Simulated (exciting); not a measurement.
# Electron–core-hole interaction in the F K spectrum of CsCdF3

Aim: the F K absorption edge of CsCdF3 with the electron–hole interaction treated explicitly, and what each term of the kernel does.

Method: X-ray absorption, core-level Bethe-Salpeter equation, exchange and statically screened direct term, Tamm-Dancoff, all-electron LAPW+lo LDA, in exciting sodium.

## 1. The structure

Symmetry: Pm-3m, No. 221, cubic system. The conventional cell has a = 4.487 Å, b = 4.487 Å, c = 4.487 Å, α = 90.00°, β = 90.00°, γ = 90.00°. Nearest to Cs lie 12 F at 3.17 Å. Cd has 6 F at 2.24 Å nearest. Nearest to F lie 2 Cd at 2.24 Å and 4 Cs at 3.17 Å. Farther neighbours and most contacts between anions are not listed.

As a file:

```xyz
5
Lattice="4.4868 0.0000 0.0000 0.0000 4.4868 0.0000 0.0000 0.0000 4.4868" Properties=species:S:1:pos:R:3 pbc="T T T"
Cs    0.0000    0.0000    0.0000
Cd    2.2434    2.2434    2.2434
F     2.2434    2.2434    0.0000
F     2.2434    0.0000    2.2434
F     0.0000    2.2434    2.2434
```

Differences between curves are given as r.m.s. difference over r.m.s. height.

## 2. Ground state

The species files are the program's own, with muffin-tin radii set in the input.

input.xml

```
<input>
  <title>CsCdF3</title>
  <structure speciespath="." autormt="false" epslat="1.0e-5">
    <crystal>
      <basevect>8.4788433567 0.0000000000 0.0000000000</basevect>
      <basevect>0.0000000000 8.4788433567 0.0000000000</basevect>
      <basevect>0.0000000000 0.0000000000 8.4788433567</basevect>
    </crystal>
    <species speciesfile="Cs.xml" rmt="2.464">
      <atom coord="0.0000000000 0.0000000000 0.0000000000"/>
    </species>
    <species speciesfile="Cd.xml" rmt="2.240">
      <atom coord="0.5000000000 0.5000000000 0.5000000000"/>
    </species>
    <species speciesfile="F.xml" rmt="1.872">
      <atom coord="0.5000000000 0.5000000000 0.0000000000"/>
      <atom coord="0.5000000000 0.0000000000 0.5000000000"/>
      <atom coord="0.0000000000 0.5000000000 0.5000000000"/>
    </species>
  </structure>
  <groundstate do="fromscratch" xctype="LDA_PW" ngridk="3 3 3" rgkmax="7" gmaxvr="14" nempty="8" swidth="0.001" maxscl="100" epsengy="1e-5"/>
</input>
```

Launch:

```
> OMP_NUM_THREADS=1 mpirun -n 4 exciting
```

Numbers of over 12 decimals in the logs are rounded to 6 here.

What it wrote:

```text
EXCITING SODIUM started
********************************************************************************
* Ground-state run starting from atomic densities                              *
********************************************************************************
+ Starting initialization                                                      +
[... lattice and species ...]
 Spin treatment                             :    spin-unpolarised
 Number of Bravais lattice symmetries       :      48
[...]
+ Self-consistent loop stopped                                                 +
 STATE.OUT is written
********************************************************************************
* Groundstate module stopped                                                   *
********************************************************************************
 Total time spent (seconds)                 :        52.46
- CAUTION! Warnings have been written in file WARNING.OUT !                    -
| EXCITING SODIUM stopped                                                      =
[key lines of the parts left out:]
Total energy                               :    -13673.48572042
Fermi energy                               :         0.07806574
```

Run time: 54 s. Hardware: 4 MPI ranks of Arm Neoverse N1, shared host.

The warnings file holds hints only, no warning.

The mesh shows a gap of 3.58 eV. Core levels (Dirac, from the valence top):

```tsv
atom	level	energy (eV)
F	1s1/2	-647.1
```

## 3. A richer basis for the empty states

Each species file gets more local orbitals, built from u and its energy derivative at 0.15 Ha and u at 0.9 Ha.

input.xml is that of step 2.

SPECIES.xml, added lines

```
<lo l="L">  <!-- L = 0, 1, 2, and 3 from Cs on -->
  <wf matchingOrder="0" trialEnergy="0.1500" searchE="false"/>
  <wf matchingOrder="1" trialEnergy="0.1500" searchE="false"/>
  <wf matchingOrder="0" trialEnergy="0.9000" searchE="false"/>
</lo>
```

Launch:

```
> OMP_NUM_THREADS=1 mpirun -n 4 exciting
```

What it wrote:

```text
EXCITING SODIUM started
********************************************************************************
* Ground-state run starting from atomic densities                              *
********************************************************************************
+ Starting initialization                                                      +
[... lattice and species ...]
 Spin treatment                             :    spin-unpolarised
 Number of Bravais lattice symmetries       :      48
[...]
+ Self-consistent loop stopped                                                 +
 STATE.OUT is written
********************************************************************************
* Groundstate module stopped                                                   *
********************************************************************************
 Total time spent (seconds)                 :        50.66
- CAUTION! Warnings have been written in file WARNING.OUT !                    -
| EXCITING SODIUM stopped                                                      =
[key lines of the parts left out:]
Total energy                               :    -13673.48714639
Fermi energy                               :         0.07885824
```

It took 52 s on 4 MPI ranks.

Against the first ground state the total energy moves by -8 meV an atom and the gap by -0.01 eV.

## 4. Screening, kernels and BSE for F atom 3

The absorber has 2 Cd at 2.24 Å (linear, site symmetry 4/mmm).

input.xml: that of step 3 with these lines changed.

```diff
@@ -20,3 +20,20 @@
   </structure>
-  <groundstate do="fromscratch" xctype="LDA_PW" ngridk="3 3 3" rgkmax="7" gmaxvr="14" nempty="8" swidth="0.001" maxscl="100" epsengy="1e-5"/>
+  <groundstate do="skip" xctype="LDA_PW" ngridk="3 3 3" rgkmax="7" gmaxvr="14" nempty="8" swidth="0.001" maxscl="100" epsengy="1e-5"/>
+  <xs xstype="BSE" ngridk="3 3 3" ngridq="3 3 3" vkloff="0.097 0.273 0.493" rgkmax="7" nempty="48" gqmax="3" lmaxapwwf="5" lmaxemat="2" broad="0.01654" tevout="true">
+    <energywindow intv="23.468 25.085" points="439"/>
+    <screening screentype="full" nempty="72"/>
+    <BSE xas="true" xasspecies="3" xasatom="1" xasedge="K" bsetype="singlet" nstlxas="1 44"/>
+    <qpointset>
+      <qpoint>0 0 0</qpoint>
+    </qpointset>
+    <plan>
+      <doonly task="xsgeneigvec"/>
+      <doonly task="writepmatxs"/>
+      <doonly task="scrgeneigvec"/>
+      <doonly task="scrwritepmat"/>
+      <doonly task="screen"/>
+      <doonly task="scrcoulint"/>
+      <doonly task="exccoulint"/>
+    </plan>
+  </xs>
 </input>
```

input.xml for the last start (plan only)

```
  <plan>
    <doonly task="bse"/>
  </plan>
```

Launch:

```
> OMP_NUM_THREADS=1 mpirun -n 4 exciting
> OMP_NUM_THREADS=4 exciting
```

What it wrote:

```text
| EXCITING SODIUM started for task xsgeneigvec ( 301)                          =
One-shot GS runs for BSE calculations
One-shot GS runs for k+qmt/2 grids
Info(xsgeneigvec): Generating eigenvectors for Q-point      1
Info(xsgeneigvec): Generation of eigenvectors finished
| EXCITING SODIUM started for task writepmatxs ( 320)                          =
Info(writepmatxs): Momentum matrix elements finished
| EXCITING SODIUM started for task scrgeneigvec ( 401)                         =
One-shot GS runs for BSE calculations
One-shot GS runs for k+qmt/2 grids
[...]
Info(setup_bse_block): Setting up RR part of hamiltonian
Info(setup_bse_block): Singlet spin state
Info(bse): Diagonalizing RR Hamiltonian (TDA)
Info(bse): Invoking Lapack routine ZHEEVR
      2376 eigen solutions found in the interval:
         i1=       1 i2=    2376
Info(bse): Writing excition energies and oscillator strengths to text file.
Info(makespectrum_dist): Making spectrum using formula for coupling with time reversed AR basis.
Info(makespectrum_dist): Using formalism for vanishing momentum transfer.
Info(writederived): Writing quantities derived from the macroscopic dielectric function.
Info(bselauncher): Spectrum finished for iqmt=  1
Info(bselauncher): All done for BSE type singlet
```

Elapsed: 14 min, on 4 MPI ranks.

Wall time by task: xsgeneigvec 15 s, writepmatxs 10 s, scrgeneigvec 11 s, scrwritepmat 7.1 s, screen 96 s, scrcoulint 4.7 min, exccoulint 6.9 min, bse 13 s.

The F K spectrum of F atom 3 (energy from the Kohn–Sham onset, core level to the lowest empty state found on the meshes used, 650.60 eV; the ground-state mesh sets it, and the shifted mesh has its lowest transition 0.62 eV above it; Im ε scaled to the maximum of the singlet run; cut below the end of the band set):

```tsv
E (eV)	Im ε
-3.5	0.02
-3.0	0.03
-2.5	0.04
-2.0	0.06
-1.5	0.11
-1.0	0.26
-0.5	0.51
0.0	0.47
0.5	0.43
1.0	0.33
1.5	0.25
2.0	0.27
2.5	0.46
3.0	0.98
3.5	0.66
4.0	0.55
4.5	0.51
5.0	0.49
5.5	0.33
6.0	0.27
6.5	0.22
7.0	0.20
7.5	0.24
8.0	0.19
8.5	0.17
9.0	0.18
9.5	0.18
10.0	0.20
10.5	0.23
11.0	0.26
11.5	0.20
12.0	0.14
12.5	0.11
13.0	0.10
13.5	0.09
14.0	0.09
14.5	0.09
15.0	0.09
15.5	0.14
16.0	0.21
16.5	0.21
17.0	0.23
17.5	0.19
18.0	0.14
18.5	0.11
19.0	0.10
19.5	0.11
20.0	0.15
20.5	0.21
21.0	0.34
21.5	0.30
22.0	0.27
22.5	0.28
23.0	0.30
23.5	0.32
24.0	0.35
```

Maxima (height): -0.5 eV (0.51), 0.1 eV (0.49), 3.0 eV (1.00), 7.5 eV (0.24), 11.1 eV (0.26), 17.1 eV (0.23) and 21.1 eV (0.34).

The Hamiltonian has 2376 rows. The lowest groups of eigenvalues and the brightest ones, on the scale above (the program counts from the shifted mesh's onset, 0.62 eV higher). Core spinors bring spin-forbidden partners, so dark means forbidden by spin or by symmetry, and the shifted mesh splits states that symmetry would keep together:

```tsv
energy (eV)	states within 10 meV	relative strength
-0.859	2	7.2e-4
-0.570	1	dark
-0.549	1	0.84
0.068	2	0.025
0.156	1	dark
0.169	1	0.54
0.604	2	0.25
2.997	1	0.93
3.108	1	1.00
4.909	2	0.17
```

## 5. Independent particles

input.xml: that of step 4 with these lines changed.

```diff
@@ -24,3 +24,3 @@
     <screening screentype="full" nempty="72"/>
-    <BSE xas="true" xasspecies="3" xasatom="1" xasedge="K" bsetype="singlet" nstlxas="1 44"/>
+    <BSE xas="true" xasspecies="3" xasatom="1" xasedge="K" bsetype="IP" nstlxas="1 44"/>
     <qpointset>
@@ -29,9 +29,3 @@
     <plan>
-      <doonly task="xsgeneigvec"/>
-      <doonly task="writepmatxs"/>
-      <doonly task="scrgeneigvec"/>
-      <doonly task="scrwritepmat"/>
-      <doonly task="screen"/>
-      <doonly task="scrcoulint"/>
-      <doonly task="exccoulint"/>
+      <doonly task="bse"/>
     </plan>
```

Launch:

```
> OMP_NUM_THREADS=4 exciting
```

What it wrote:

```text
| EXCITING SODIUM started for task bse ( 445)                                  =
Info(bselauncher): Init time:    1.675732
Info(bselauncher): Setting up and diagonalizing BSE Hamiltonian.
Info(bselauncher): Using momentum transfer vectors from list :   1 to  1
Info(bselauncher): Distributing qmt-points over   1 processes.
Info(bselauncher): BSE type: IP
Info(bselauncher): Momentum transfer list index: iqmt=  1
Info(bselauncher): Momentum transfer: vqmtl=   0.000   0.000   0.000
Info(bse): Inspecting occupations...
Info(setranges_modxs): Number of non-reduced k-points:       27
[...]
highest unoccupied state:  73
  Opening gap with a scissor of:      0.000/H      0.000/eV
Info(select_transitions): Number of participating transitions:    2376
Info(bse): Selecting transitions...
Info(bse):bsegap (eV):   651.220377
Info(bse): IP requested, nothing much to do
Info(bse): Writing excition energies and oscillator strengths to text file.
Info(makespectrum_dist): Making spectrum using formula for coupling with time reversed AR basis.
Info(makespectrum_dist): Using formalism for vanishing momentum transfer.
Info(writederived): Writing quantities derived from the macroscopic dielectric function.
Info(bselauncher): Spectrum finished for iqmt=  1
Info(bselauncher): All done for BSE type IP
```

Run time: 3 s. Hardware: 4 threads.

Maxima (height): 3.0 eV (0.32), 6.7 eV (0.58), 8.8 eV (0.37), 12.9 eV (0.31) and 18.8 eV (0.31); 1 lower ones aren't listed. The spectrum differs from the singlet run by 70 % r.m.s. Moving the earlier curve by +3.2 eV leaves 38 %. The highest maximum lies at 6.7 eV (0.58), against 3.0 eV (1.00).

## 6. Exchange alone

input.xml: that of step 5 with these lines changed.

```diff
@@ -24,3 +24,3 @@
     <screening screentype="full" nempty="72"/>
-    <BSE xas="true" xasspecies="3" xasatom="1" xasedge="K" bsetype="IP" nstlxas="1 44"/>
+    <BSE xas="true" xasspecies="3" xasatom="1" xasedge="K" bsetype="RPA" nstlxas="1 44"/>
     <qpointset>
```

Launch:

```
> OMP_NUM_THREADS=4 exciting
```

What it wrote:

```text
| EXCITING SODIUM started for task bse ( 445)                                  =
Info(bselauncher): Init time:    1.684302
Info(bselauncher): Setting up and diagonalizing BSE Hamiltonian.
Info(bselauncher): Using momentum transfer vectors from list :   1 to  1
Info(bselauncher): Distributing qmt-points over   1 processes.
Info(bselauncher): BSE type: RPA
Info(bselauncher): Momentum transfer list index: iqmt=  1
Info(bselauncher): Momentum transfer: vqmtl=   0.000   0.000   0.000
Info(bse): Inspecting occupations...
Info(setranges_modxs): Number of non-reduced k-points:       27
[...]
Info(setup_bse_block): Setting up RR part of hamiltonian
Info(setup_bse_block): Using RPA approximation
Info(bse): Diagonalizing RR Hamiltonian (TDA)
Info(bse): Invoking Lapack routine ZHEEVR
      2376 eigen solutions found in the interval:
         i1=       1 i2=    2376
Info(bse): Writing excition energies and oscillator strengths to text file.
Info(makespectrum_dist): Making spectrum using formula for coupling with time reversed AR basis.
Info(makespectrum_dist): Using formalism for vanishing momentum transfer.
Info(writederived): Writing quantities derived from the macroscopic dielectric function.
Info(bselauncher): Spectrum finished for iqmt=  1
Info(bselauncher): All done for BSE type RPA
```

Wall time 14 s (4 threads).

Maxima (height): 3.1 eV (0.31), 6.8 eV (0.57), 8.8 eV (0.37), 12.9 eV (0.31) and 18.8 eV (0.31); 1 lower ones aren't listed. Against the independent-particle run the r.m.s. difference is 1 %.

## 7. Local-field cutoff

Changed against the first singlet run: cutoff of the screened term (bohr⁻¹) from 3 to 4.

input.xml: that of step 6 with these lines changed.

```diff
@@ -21,6 +21,6 @@
   <groundstate do="skip" xctype="LDA_PW" ngridk="3 3 3" rgkmax="7" gmaxvr="14" nempty="8" swidth="0.001" maxscl="100" epsengy="1e-5"/>
-  <xs xstype="BSE" ngridk="3 3 3" ngridq="3 3 3" vkloff="0.097 0.273 0.493" rgkmax="7" nempty="48" gqmax="3" lmaxapwwf="5" lmaxemat="2" broad="0.01654" tevout="true">
+  <xs xstype="BSE" ngridk="3 3 3" ngridq="3 3 3" vkloff="0.097 0.273 0.493" rgkmax="7" nempty="48" gqmax="4" lmaxapwwf="5" lmaxemat="2" broad="0.01654" tevout="true">
     <energywindow intv="23.468 25.085" points="439"/>
     <screening screentype="full" nempty="72"/>
-    <BSE xas="true" xasspecies="3" xasatom="1" xasedge="K" bsetype="RPA" nstlxas="1 44"/>
+    <BSE xas="true" xasspecies="3" xasatom="1" xasedge="K" bsetype="singlet" nstlxas="1 44"/>
     <qpointset>
@@ -29,3 +29,5 @@
     <plan>
-      <doonly task="bse"/>
+      <doonly task="xsgeneigvec"/>
+      <doonly task="screen"/>
+      <doonly task="scrcoulint"/>
     </plan>
```

input.xml for the exchange start (cutoff and plan only)

```
  gqmax="3"
  <plan>
    <doonly task="exccoulint"/>
  </plan>
```

input.xml for the last start (plan only)

```
  <plan>
    <doonly task="bse"/>
  </plan>
```

Launch:

```
> OMP_NUM_THREADS=1 mpirun -n 4 exciting
> OMP_NUM_THREADS=1 mpirun -n 4 exciting
> OMP_NUM_THREADS=4 exciting
```

What it wrote:

```text
| EXCITING SODIUM started for task xsgeneigvec ( 301)                          =
One-shot GS runs for BSE calculations
One-shot GS runs for k+qmt/2 grids
Info(xsgeneigvec): Generating eigenvectors for Q-point      1
Info(xsgeneigvec): Generation of eigenvectors finished
| EXCITING SODIUM started for task screen ( 430)                               =
Info(screenlauncher): Calculating screening for unshifted q-grid.
Info(screenlauncher): Number of q points:       4
Info(screenlauncher): lowest (partially)  unoccupied state:     30
[...]
Info(setup_bse_block): Setting up RR part of hamiltonian
Info(setup_bse_block): Singlet spin state
Info(bse): Diagonalizing RR Hamiltonian (TDA)
Info(bse): Invoking Lapack routine ZHEEVR
      2376 eigen solutions found in the interval:
         i1=       1 i2=    2376
Info(bse): Writing excition energies and oscillator strengths to text file.
Info(makespectrum_dist): Making spectrum using formula for coupling with time reversed AR basis.
Info(makespectrum_dist): Using formalism for vanishing momentum transfer.
Info(writederived): Writing quantities derived from the macroscopic dielectric function.
Info(bselauncher): Spectrum finished for iqmt=  1
Info(bselauncher): All done for BSE type singlet
```

It took 19 min on 4 MPI ranks.

The spectrum differs from the singlet run by 8 % r.m.s. The highest maximum lies at 3.0 eV (1.06), against 3.0 eV (1.00). The first bright state moves from -0.55 to -0.60 eV. The kernels miss the short-range part of the Coulomb interaction, its components above their cutoff.

```tsv
E (eV)	first run	this run
-4.0	0.02	0.02
-3.0	0.03	0.03
-2.0	0.06	0.07
-1.0	0.26	0.32
0.0	0.47	0.49
1.0	0.33	0.33
2.0	0.27	0.29
3.0	0.98	1.05
4.0	0.55	0.54
5.0	0.49	0.46
6.0	0.27	0.26
7.0	0.20	0.19
8.0	0.19	0.18
9.0	0.18	0.18
10.0	0.20	0.20
11.0	0.26	0.25
12.0	0.14	0.13
13.0	0.10	0.09
14.0	0.09	0.09
15.0	0.09	0.09
16.0	0.21	0.21
17.0	0.23	0.23
18.0	0.14	0.14
19.0	0.10	0.10
20.0	0.15	0.16
21.0	0.34	0.34
22.0	0.27	0.26
23.0	0.30	0.29
24.0	0.35	0.32
```

(Part 1 of 2 ends here.)

[Banner, clock and machine lines of the logs are left out without a mark of their own.]

[Logs are printed without paths, hosts, clocks, repeated set-up lines and the standing remarks that a program may print on its own settings, such as how far it seeks lower states.]

[Hosts, paths, dates, database ids (printed as entryN), source tags and the programs' standing remarks are cut or masked in the printed files.]
